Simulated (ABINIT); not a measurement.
# AgBr (Bromargyrite): Bethe-Salpeter spectra with ABINIT

Aim: follow the lowest exciton of AgBr (Bromargyrite) as the mesh is refined.

Method: PBE and many-body steps on it, plane waves, in ABINIT 10.8.3.

## 1. The starting structure

Symmetry: Fm-3m, No. 225, cubic system. The conventional cell has a = 5.774 Å, b = 5.774 Å, c = 5.774 Å, α = 90.00°, β = 90.00°, γ = 90.00°. Ag has 6 Br at 2.89 Å nearest. Nearest to Br lie 6 Ag at 2.89 Å. Farther neighbours and most contacts between anions are not listed.

Structure file:

```cif
data_structure
_symmetry_space_group_name_H-M 'Fm-3m'
_symmetry_Int_Tables_number 225
_cell_length_a 5.7745
_cell_length_b 5.7745
_cell_length_c 5.7745
_cell_angle_alpha 90.000
_cell_angle_beta 90.000
_cell_angle_gamma 90.000
_cell_volume 192.55
loop_
_atom_site_label
_atom_site_type_symbol
_atom_site_symmetry_multiplicity
_atom_site_Wyckoff_symbol
_atom_site_fract_x
_atom_site_fract_y
_atom_site_fract_z
_atom_site_occupancy
Ag1 Ag 4 a 0.00000 0.00000 0.00000 1
Br1 Br 4 b 0.50000 0.00000 0.00000 1
```

The cell and positions come from the Crystallography Open Database and are kept as given unless a step says otherwise.

## 2. Empty states on the mesh, 4×4×4 mesh, 130 bands

This step: ABINIT 10.8.3; DFT, PBE, plane waves, norm-conserving pseudopotentials.

The sums over transitions need many empty states on a uniform mesh; this step solves for them.

run.abi reads:

```
acell 3*1.0 Angstrom
rprim 
  0.000000000000 2.887250000000 2.887250000000
  2.887250000000 0.000000000000 2.887250000000
  2.887250000000 2.887250000000 0.000000000000
ntypat 2
znucl 47 35
natom 2
typat 1 2
xred 
  0.000000000000 0.000000000000 0.000000000000
  0.500000000000 0.500000000000 0.500000000000
pp_dirpath "pseudos"
pseudos "Ag.upf, Br.upf"
ecut 37
ngkpt 4 4 4
nshiftk 1
shiftk 0 0 0
kptopt 1
chksymbreak 0
irdden 1
istwfk *1
nband 130
prtvol 0
optdriver 6
gwr_task "HDIAGO"
paral_kgb 0
occopt 1
indata_prefix "in"
outdata_prefix "out"
tmpdata_prefix "tmp"
```

Run with:

```console
$ OMP_NUM_THREADS=1 mpirun -n 8 abinit run.abi > log
```

Numbers of over 12 decimals in the logs are rounded to 6 here.

The log of the run:

```text
.Version 10.8.3 of ABINIT. v10.8.2 released Aug 2026.

 Symmetries : space group Fm -3 m (#225); Bravais cF (face-center cubic)
[... echo of the input left out ...]
== DATASET  1 ==================================================================
-   mpi_nproc: 8, omp_nthreads: 1 (-1 if OMP is not activated)

--- !DatasetInfo
iteration_state: {dtset: 1, }
dimensions: {natom: 2, nkpt: 8, mband: 130, nsppol: 1, nspinor: 1, nspden: 1, mpw: 3512, }
cutoff_energies: {ecut:  37.0, pawecutdg:  -1.0, }
[...]
Indirect band gap semiconductor
 Fundamental gap:     0.676 (eV)
   VBM:     4.662 (eV) at k: [ 5.0000E-01,  0.0000E+00,  0.0000E+00]
   CBM:     5.338 (eV) at k: [ 0.0000E+00,  0.0000E+00,  0.0000E+00]
 Direct gap:         2.544 (eV) at k: [ 0.0000E+00,  0.0000E+00,  0.0000E+00]

== END DATASET(S) ==============================================================
================================================================================

 -outvars: echo values of variables after computation  --------
           etotal      0.0000000000E+00
            nband         130
             nkpt           8
          spgroup         225
 [... the other variables as echoed above ...]

 Calculation completed.
```

Run time: 29 s. Hardware: 8 MPI ranks of Arm Neoverse V2, shared host; peak memory 5.7 GiB; 3.8 min of CPU time.

This step gave:

| Item | Value |
| --- | --- |
| gap | 0.6764 eV |
| k of the valence top | 0.5, 0, 0 |
| k of the conduction bottom | 0, 0, 0 |
| least direct gap | 2.544 eV |
| k points computed | 8 |
| lowest point of the top converged band, above the valence top | 89.1778 eV |

On this mesh the gap is 0.676 eV.

The density comes from a self-consistent run that is not shown.

## 3. Screening, 4×4×4 mesh, 122 bands, screening to 163.3 eV

The RPA dielectric matrix is built and inverted for each q.

This step: RPA screening on PBE, plane waves, norm-conserving pseudopotentials.

run.abi: that of step 2 with these lines changed.

```diff
@@ -20,10 +20,11 @@
 chksymbreak 0
-irdden 1
 istwfk *1
-nband 130
-prtvol 0
-optdriver 6
-gwr_task "HDIAGO"
-paral_kgb 0
 occopt 1
+irdwfk 1
+optdriver 3
+nband 122
+ecuteps 6
+inclvkb 2
+awtr 1
+symchi 1
 indata_prefix "in"
```

The log of the run:

```text
.Version 10.8.3 of ABINIT. v10.8.2 released Aug 2026.

 Symmetries : space group Fm -3 m (#225); Bravais cF (face-center cubic)
[... echo of the input left out ...]
== DATASET  1 ==================================================================
-   mpi_nproc: 8, omp_nthreads: 1 (-1 if OMP is not activated)

--- !DatasetInfo
iteration_state: {dtset: 1, }
dimensions: {natom: 2, nkpt: 8, mband: 122, nsppol: 1, nspinor: 1, nspden: 1, mpw: 3512, }
cutoff_energies: {ecut:  37.0, pawecutdg:  -1.0, }
[...]
--------------------------------------------------------------------------------
[... chi0 elements left out ...]
 For q-point:  0.000010 0.000020 0.000030
  dielectric constant =   6.7215
  dielectric constant without local fields =   7.2717

  Average fulfillment of the sum rule on Im[epsilon] for q-point    1 :     71.61  [%]
[... wings left out ...]
  q-point number  2        q = ( 0.250000, 0.000000, 0.000000) [r.l.u.]
--------------------------------------------------------------------------------
[... chi0 elements left out ...]
  Average fulfillment of the sum rule on Im[epsilon] for q-point    2 :     83.61  [%]

 [... 6 further q-points ...]
```

Elapsed: 18 s, on 8 MPI ranks; peak memory 1.6 GiB.

This step gave:

```yaml
eps_infinity_with_local_fields_on_this_mesh_along_the_program_s_q_direction: 6.721
the_same_without_local_fields: 7.272
plasma_frequency: 27.29 eV
plane_waves_in_the_screening_matrix: 259
```

Local fields lower ε∞ by 8 %. On a Γ-centred mesh this coarse the value itself is usually too large, while a short band sum pulls it down.

## 4. Self-energy, 4×4×4 mesh, 122 bands, screening to 163.3 eV

The self-energy is evaluated for the states that the input lists, and the levels follow from it, in one-shot runs by the linearised quasiparticle equation.

This step: G0W0 on PBE, plane waves, norm-conserving pseudopotentials.

run.abi: that of step 3 with these lines changed.

```diff
@@ -23,8 +23,17 @@
 irdwfk 1
-optdriver 3
+optdriver 4
 nband 122
+gwcalctyp 0
+ecutsigx 37
+symsigma 1
+nkptgw 2
+kptgw 
+  0.5000000000 0.0000000000 0.0000000000
+  0.0000000000 0.0000000000 0.0000000000
+bdgw 
+  12 15
+  11 17
 ecuteps 6
-inclvkb 2
-awtr 1
-symchi 1
+irdscr 1
+ppmodel 1
 indata_prefix "in"
```

The log of the run:

```text
.Version 10.8.3 of ABINIT. v10.8.2 released Aug 2026.

 Symmetries : space group Fm -3 m (#225); Bravais cF (face-center cubic)
[... echo of the input left out ...]
== DATASET  1 ==================================================================
-   mpi_nproc: 8, omp_nthreads: 1 (-1 if OMP is not activated)

--- !DatasetInfo
iteration_state: {dtset: 1, }
dimensions: {natom: 2, nkpt: 8, mband: 122, nsppol: 1, nspinor: 1, nspden: 1, mpw: 3512, }
cutoff_energies: {ecut:  37.0, pawecutdg:  -1.0, }
[...]
Band     E0 <VxcDFT>   SigX SigC(E0)      Z dSigC/dE  Sig(E)    E-E0       E
[...]
16  14.594 -11.297  -6.448  -4.313   0.819  -0.221 -10.858   0.440  15.034
       17  14.594 -11.297  -6.448  -4.313   0.819  -0.221 -10.858   0.440  15.034

== END DATASET(S) ==============================================================
================================================================================

 -outvars: echo values of variables after computation  --------
           etotal      0.0000000000E+00
            nband         122
             nkpt           8
          spgroup         225
 [... the other variables as echoed above ...]

 Calculation completed.
```

Run time: 7.5 s. Hardware: 8 MPI ranks; peak memory 1.5 GiB.

This step gave:

- G0W0 gap on the points computed: 1.627 eV
- starting gap on the mesh: 0.6764 eV
- k of the valence top: 0.5, 0, 0
- k of the conduction bottom: 0, 0, 0
- least direct G0W0 gap on the computed points: 3.696 eV

The gap on the mesh goes from 0.68 eV to 1.63 eV, a correction of +0.95 eV.

The gap opens by 0.951 eV; the next steps shift the empty bands rigidly by 1.152 eV, the correction at the start's least direct gap.

## 5. Dielectric constant by perturbation theory

The response to a uniform field gives ε∞, a yardstick for the screening that GW builds on its mesh.

This step: DFT, PBE, linear response to an electric field, plane waves, norm-conserving pseudopotentials.

run.abi reads:

```
acell 3*1.0 Angstrom
rprim 
  0.000000000000 2.887250000000 2.887250000000
  2.887250000000 0.000000000000 2.887250000000
  2.887250000000 2.887250000000 0.000000000000
ntypat 2
znucl 47 35
natom 2
typat 1 2
xred 
  0.000000000000 0.000000000000 0.000000000000
  0.500000000000 0.500000000000 0.500000000000
pp_dirpath "pseudos"
pseudos "Ag.upf, Br.upf"
ecut 37
ngkpt 8 8 8
nshiftk 1
shiftk 0.5 0.5 0.5
chksymbreak 0
ndtset 3
nband 13
occopt 1
istwfk *1
nstep 60
tolwfr1 1e-18
iscf2 -3
rfelfd2 2
kptopt2 2
getwfk2 1
tolwfr2 1e-18
rfelfd3 3
kptopt3 2
getwfk3 1
getddk3 2
tolvrs3 1e-08
rfdir 1 1 1
nqpt2 1
nqpt3 1
qpt 0 0 0
prtwf3 0
prtden 0
optforces1 0
optstress1 0
kptopt1 1
indata_prefix "in"
outdata_prefix "out"
tmpdata_prefix "tmp"
```

The log of the run:

```text
.Version 10.8.3 of ABINIT. v10.8.2 released Aug 2026.

 DATASET    1 : space group Fm -3 m (#225); Bravais cF (face-center cubic)
[... echo of the input left out ...]
== DATASET  1 ==================================================================
-   mpi_nproc: 8, omp_nthreads: 1 (-1 if OMP is not activated)

--- !DatasetInfo
iteration_state: {dtset: 1, }
dimensions: {natom: 2, nkpt: 60, mband: 13, nsppol: 1, nspinor: 1, nspden: 1, mpw: 3521, }
cutoff_energies: {ecut:  37.0, pawecutdg:  -1.0, }
[...]
(from electric field response)
   if specified in the inputs, charge neutrality has been imposed
     j1       j2             matrix element
  dir pert dir pert     real part    imaginary part

[...]
2    2   3    4         0.0000000000         0.0000000000
   3    2   3    4        -1.5296345711         0.0000000000

== END DATASET(S) ==============================================================
================================================================================

 -outvars: echo values of variables after computation  --------
          spgroup         225
 [... the other variables as echoed above ...]

 Calculation completed.
```

Run time: 4.9 min. Hardware: 8 MPI ranks; peak memory 1.3 GiB.

The field response gives a mean ε∞ of 6.05, which the model screening below takes as its input.

## 6. Excitons

Optical absorption needs the electron-hole interaction, solved here in a basis of vertical transitions on the mesh.

This step: Bethe-Salpeter equation on PBE with a scissors shift, plane waves, norm-conserving pseudopotentials.

run.abi reads:

```
acell 3*1.0 Angstrom
rprim 
  0.000000000000 2.887250000000 2.887250000000
  2.887250000000 0.000000000000 2.887250000000
  2.887250000000 2.887250000000 0.000000000000
ntypat 2
znucl 47 35
natom 2
typat 1 2
xred 
  0.000000000000 0.000000000000 0.000000000000
  0.500000000000 0.500000000000 0.500000000000
pp_dirpath "pseudos"
pseudos "Ag.upf, Br.upf"
ecut 37
ngkpt 4 4 4
nshiftk 1
shiftk 0 0 0
kptopt 1
chksymbreak 0
istwfk *1
occopt 1
irdwfk 1
optdriver 99
bs_calctype 1
mbpt_sciss 1.152 eV
bs_loband 11
nband 15
bs_exchange_term 1
bs_coulomb_term 11
bs_coupling 0
bs_algorithm 1
bs_freq_mesh 0 7 0.05 eV
zcut 0.1 eV
ecuteps 3
ecutwfn 18.5
inclvkb 2
irdscr 1
indata_prefix "in"
outdata_prefix "out"
tmpdata_prefix "tmp"
```

The log of the run:

```text
.Version 10.8.3 of ABINIT. v10.8.2 released Aug 2026.

 Symmetries : space group Fm -3 m (#225); Bravais cF (face-center cubic)
[... echo of the input left out ...]
== DATASET  1 ==================================================================
-   mpi_nproc: 8, omp_nthreads: 1 (-1 if OMP is not activated)

--- !DatasetInfo
iteration_state: {dtset: 1, }
dimensions: {natom: 2, nkpt: 8, mband: 15, nsppol: 1, nspinor: 1, nspden: 1, mpw: 1243, }
cutoff_energies: {ecut:  18.5, pawecutdg:  -1.0, }
electrons: {nelect:   2.60000000E+01, charge:   0.00000000E+00, occopt:   1.00000000E+00, tsmear:   1.00000000E-02, }

 Exciton: Calculation of dielectric properties by solving the Bethe-Salpeter equation
 in frequency domain and reciprocal space on a transitions basis set.
 Based on a program developed by L. Reining, V. Olevano, F. Sottile,
 S. Albrecht, and G. Onida. Incorporated in ABINIT by M. Giantomassi.

.Using double precision arithmetic ; gwpc =  8

[... cell and pseudopotentials left out ...]
--------------------------------------------------------------------------------

 ==== K-mesh for the wavefunctions ====
 Number of points in the irreducible wedge :     8
[... list of points left out ...]
 Together with 48 symmetry operations and time-reversal symmetry
 yields    64 points in the full Brillouin Zone.

 ==== Q-mesh for the screening function ====
 Number of points in the irreducible wedge :     8
[... list of points left out ...]
 Together with 48 symmetry operations and time-reversal symmetry
 yields    64 points in the full Brillouin Zone.

 vcoul_init : cutoff-mode = AUXILIARY_FUNCTION
 q-points for optical limit:   1
     1)      0.000010    0.000020    0.000030
 setmesh: FFT mesh size selected  =    24x   24x   24
          total number of points  =        13824

 ==== Fundamental parameters for the solution of the Bethe-Salpeter equation: ====
 Algorithm: Direct diagonalization.
 Dimension of the v, W matrices,  npweps  = 65
 Cutoff for the wavefunctions,    npwwfn  = 1243
 Number of k-points in the IBZ,   nkibz   = 8
 Highest empty band included,     nband   = 15
 === Spin UP ===
 Number of resonant transitions          384
 Lowest occupied state                   11
 Highest occupied state                  13
 Lowest unoccupied state                 14
 Highest unoccupied state                15
 Minimum frequency [eV]           Emin    =   0.00
 Maximum frequency [eV]           Emax    =   7.00
 Frequency step [eV]              dE      =   0.05
 Lorentzian broadening [eV]       eta     =   0.10
 RPA L0 with KS energies and KS wavefunctions
 Scissors operator energy [eV] =          1.15
 Local fields effects (v term) included
 Excitonic effects (W term) included
 Full W_GG' included
 W is read from an external SCR file
 Resonant-only calculation (Hermitian case)

 Calculating epsilon_Macro(q-->0,w), along the following directions:
 q = (  1.002704  0.000000  0.000000) [r.l.u.]
 q = (  0.000000  1.002704  0.000000) [r.l.u.]
 q = (  0.000000  0.000000  1.002704) [r.l.u.]
 q = (  0.000000  0.868367  0.868367) [r.l.u.]
 q = (  0.868367  0.000000  0.868367) [r.l.u.]
 q = (  0.868367  0.868367  0.000000) [r.l.u.]
 Number of electrons calculated from density =   25.9696; Expected =   26.0000
 average of density, n =  0.079944
 r_s =    1.4400
 omega_plasma =   27.2739 [eV]

. Writing resonant excitonic Hamiltonian on file out_BSR; file size=   0.00 [Gb].
 Direct diagonalization of the resonant excitonic Hamiltonian, Matrix size= 384
. Using LAPACK sequential version.
 Excitonic eigenvalues in eV up to n=   32
   3.28876   3.28891   3.28901   4.25898   4.26355   4.26625   4.26812   4.27217
   4.34950   4.35171   4.35208   4.35247   4.35507   4.35511   4.38238   4.38270
   4.38274   4.38963   4.38967   4.53524   4.53608   4.53904   4.54291   4.54312
   4.54590   4.55508   4.55515   4.58667   4.61920   4.62984   4.66583   4.70072

 First excitonic eigenvalue=    3.29 [eV]
 Last  excitonic eigenvalue=   12.57 [eV]

 GW  direct gap       3.70  0.00 [eV]
 EXC direct gap       3.29  0.00 [eV]
 EXC binding energy   0.41  0.00 [eV]

 Excitonic eigenvalues up to the GW energy gap [eV]
  1 (  3.29  0.00)
  2 (  3.29  0.00)
  3 (  3.29  0.00)

 Macroscopic dielectric function:
 omega [eV] <KS_RPA_nlf>  <GW_RPA_nlf>  <BSE>
   0.0000   5.0301   0.0000   4.1248   0.0000   4.5671   0.0000
   0.0500   5.0308   0.0029   4.1251   0.0012   4.5676   0.0019
   0.1000   5.0329   0.0057   4.1260   0.0024   4.5690   0.0037
   0.1500   5.0365   0.0086   4.1275   0.0036   4.5713   0.0056
   0.2000   5.0415   0.0115   4.1297   0.0049   4.5745   0.0074
   0.2500   5.0480   0.0145   4.1324   0.0061   4.5787   0.0093
   0.3000   5.0559   0.0175   4.1358   0.0073   4.5839   0.0112
   0.3500   5.0654   0.0205   4.1397   0.0086   4.5899   0.0132
   0.4000   5.0764   0.0236   4.1443   0.0098   4.5970   0.0151
   0.4500   5.0889   0.0268   4.1496   0.0111   4.6050   0.0171

 Writing KS-RPA macroscopic dielectric function without local fields to file: out_RPA_NLF_MDF
 Writing GW-RPA macroscopic dielectric function without local fields to file: out_GW_NLF_MDF
 Writing EXC Macroscopic dielectric function to file: out_EXC_MDF

== END DATASET(S) ==============================================================
================================================================================

 -outvars: echo values of variables after computation  --------
           etotal      0.0000000000E+00
            nband          15
             nkpt           8
          spgroup         225
 [... the other variables as echoed above ...]

 Calculation completed.
```

It took 3.9 s on 8 MPI ranks; peak memory 0.63 GiB.

This step gave:

- direct gap of the transition levels: 3.696 eV
- transitions in the window: 384
- first strong exciton (over a fiftieth of the strongest listed): 3.289 eV
- lowest state: 3.289 eV
- binding of the lowest state below the direct gap: 0.4072 eV
- Coulomb term of one mesh cell: 0.4181 eV

The binding is 0.97 times the screened Coulomb term of one mesh cell (0.42 eV), so it is not shown settled.

The lowest state lies at 3.289 eV, 0.407 eV under the direct gap.

Lines within 3 meV are set at the lowest of them, and the highest group, which the list may cut short, is left out. Lines of the exciton spectrum (strongest = 100):

```
position (eV)  lines merged  oscillator strength, relative
        3.289             3                             92
        4.259             1                             62
        4.264             3                            100
        4.272             1                             17
        4.349             6                            0.2
```

The ε₂ has structure finer than the step of the table below, so its rows give means over 0.25 eV, whole bins alone (the curve runs from 0 to 6.95 eV). Peaks (eV: height): BSE 3.300: 12.3, 4.250: 23.8, 5.200: 20.3, 6.050: 7.64; no electron-hole interaction 3.700: 8.92, 4.750: 18.5, 5.600: 20.1, 6.450: 11.1; Kohn-Sham, no shift 2.550: 8.90, 3.600: 18.5, 4.450: 20.3, 5.300: 11.1.

Mean over the three Cartesian directions of q; broadening 0.1 eV; transition window only. Limits: finite bands, cutoff and mesh; d shell near the gap, gap tends to lie low; no spin-orbit coupling; coarse k mesh; exciton not shown settled in the k mesh. Table of ε₂ by photon energy; means over each step:

```csv
photon energy (eV),BSE,no electron-hole interaction,"Kohn-Sham, no shift"
0.25,0.00935,0.00610,0.0145
0.50,0.0192,0.0124,0.0301
0.75,0.0299,0.0192,0.0482
1.00,0.0424,0.0268,0.0708
1.25,0.0574,0.0354,0.102
1.50,0.0765,0.0457,0.148
1.75,0.102,0.0585,0.232
2.00,0.140,0.0751,0.426
2.25,0.200,0.0979,1.25
2.50,0.311,0.132,6.05
2.75,0.582,0.187,2.56
3.00,1.78,0.297,1.15
3.25,8.51,0.605,2.05
3.50,3.43,2.56,10.3
3.75,1.69,5.98,11.9
4.00,4.19,1.50,3.97
4.25,17.3,1.28,5.67
4.50,7.47,3.55,16.6
4.75,3.10,14.0,8.51
5.00,6.16,8.15,5.93
5.25,15.7,3.34,8.38
5.50,7.27,10.8,3.95
5.75,4.59,14.7,1.63
6.00,6.07,5.82,1.53
6.25,2.68,6.60,0.559
6.50,1.41,8.02,0.425
6.75,1.41,2.35,0.807
```

(Continued in part 2 of 3.)

[Paths, hosts, dates, memory and timing lines, banners, echoed tables and standing remarks are left out of the program output.]

[Logs are printed without paths, hosts, clocks, repeated set-up lines and the standing remarks that a program may print on its own settings, such as how far it seeks lower states.]

[Runs of the session that timed out or met a known fault of the program may be left out.]

[Hosts, paths, dates, database ids (printed as entryN), source tags and the programs' standing remarks are cut or masked in the printed files.]

[G0W0 gaps are taken among the corrected bands and points alone; a level outside them can change the order at an edge.]

[Where the unnamed code stands beside ABINIT at settings called matched, ABINIT's density can come from a denser mesh and the files from another edition; pairs whose starting gaps differed by over 0.03 eV were left out, so agreement reads better than it is.]
